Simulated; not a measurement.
## TiAl3 (I4/mmm): energy less the reference against volume, fitted and tested on a withheld row

System: TiAl3 (I4/mmm), 3 Al and 1 Ti in the cell. From the study “Phonons of TiAl3 (I4/mmm) against volume”.

Method: DFT PBEsol, scalar-relativistic, plane waves, PAW; PAW set soft_1. Settings shared by all rows: cutoff 420 eV, 16×16×16 k-mesh. The runs are without spin polarisation, although the cell has an odd electron count. The PAW files were made for PBE; the program adapts parts of them to the functional of the run, but their partial waves stay those of PBE, an approximation that was not tested in this session. Only the zone centre was solved, so an instability at another wavevector cannot show here.

Each row is one cell with its response, relaxed at fixed volume as far as symmetry leaves anything free; energies are extrapolated to zero smearing, and E0 is that at rest; shape and atoms are relaxed in each cell where symmetry leaves them free; all runs use 16×16×16 k points and Methfessel-Paxton smearing of 0.2 eV.

Computed values, one withheld:

```tsv
volume (Å³/atom)	energy less the reference (meV/atom)
14.004	64.61
14.316	39.88
14.627	21.65
14.938	9.29
15.249	?
15.405	0.55
15.56	0.00
15.872	2.09
16.183	8.10
16.494	17.65
```

**Question.** Fit the rows given and predict the energy less the reference at volume = 15.249 Å³/atom.

**Law.** Energy against volume follows the Birch–Murnaghan form, which is a polynomial in the Eulerian strain: third order, a cubic in t = (V/15.405)^(−2/3) − 1. In symbols, E = c0 + c1 t + c2 t² + c3 t³, with energy less the reference in meV/atom.

**Fit.** Least squares on 9 rows gives c0 = 0.55465, c1 = 166.111, c2 = 12354.7 and c3 = -173.452.

```tsv
volume (Å³/atom)	t	computed	fit	computed − fit
14.004	0.06563	64.61	64.623	-0.013
14.316	0.05009	39.88	39.852	0.028
14.627	0.035152	21.65	21.653	-0.003
14.938	0.020735	9.29	9.309	-0.019
15.405	0	0.55	0.555	-0.005
15.56	-0.006652	0.00	-0.004	0.004
15.872	-0.019713	2.09	2.082	0.008
16.183	-0.032313	8.10	8.093	0.007
16.494	-0.044515	17.65	17.658	-0.008
```

The slope vanishes at t = -0.006722, so the minimum lies at V = 15.405 × (1 + t)^(−3/2) = 15.56 Å³/atom. There B = V d²E/dV² = (4/9)(1 + t)² (d²E/dt²) / V = 112 GPa.

**Prediction.** At volume = 15.249 Å³/atom, t = 0.0068085, so the law predicts 2.258 meV/atom. The computed value is 2.25 meV/atom, 0.008 below the prediction. The row lies between fitted rows, so this is an interpolation. The miss is smaller than the rms residual of the fit, 0.013.

Measured cost of this study's runs, whether or not they are used above (PBEsol, TiAl3, 4 atoms, k-mesh 16×16×16, cutoff 420 eV), all on 4 threads of Arm Neoverse V1, shared host:

| run | runs | wall time |
| --- | --- | --- |
| cell relaxation | 11 | 18 to 25 s each |
| DFPT phonons | 10 | 1.7 to 1.9 min each |

[Logs are printed without paths, hosts, clocks, repeated set-up lines and the standing remarks that a program may print on its own settings, such as how far it seeks lower states.]

[Hosts, paths, dates, database ids (printed as entryN), source tags and the programs' standing remarks are cut or masked in the printed files.]
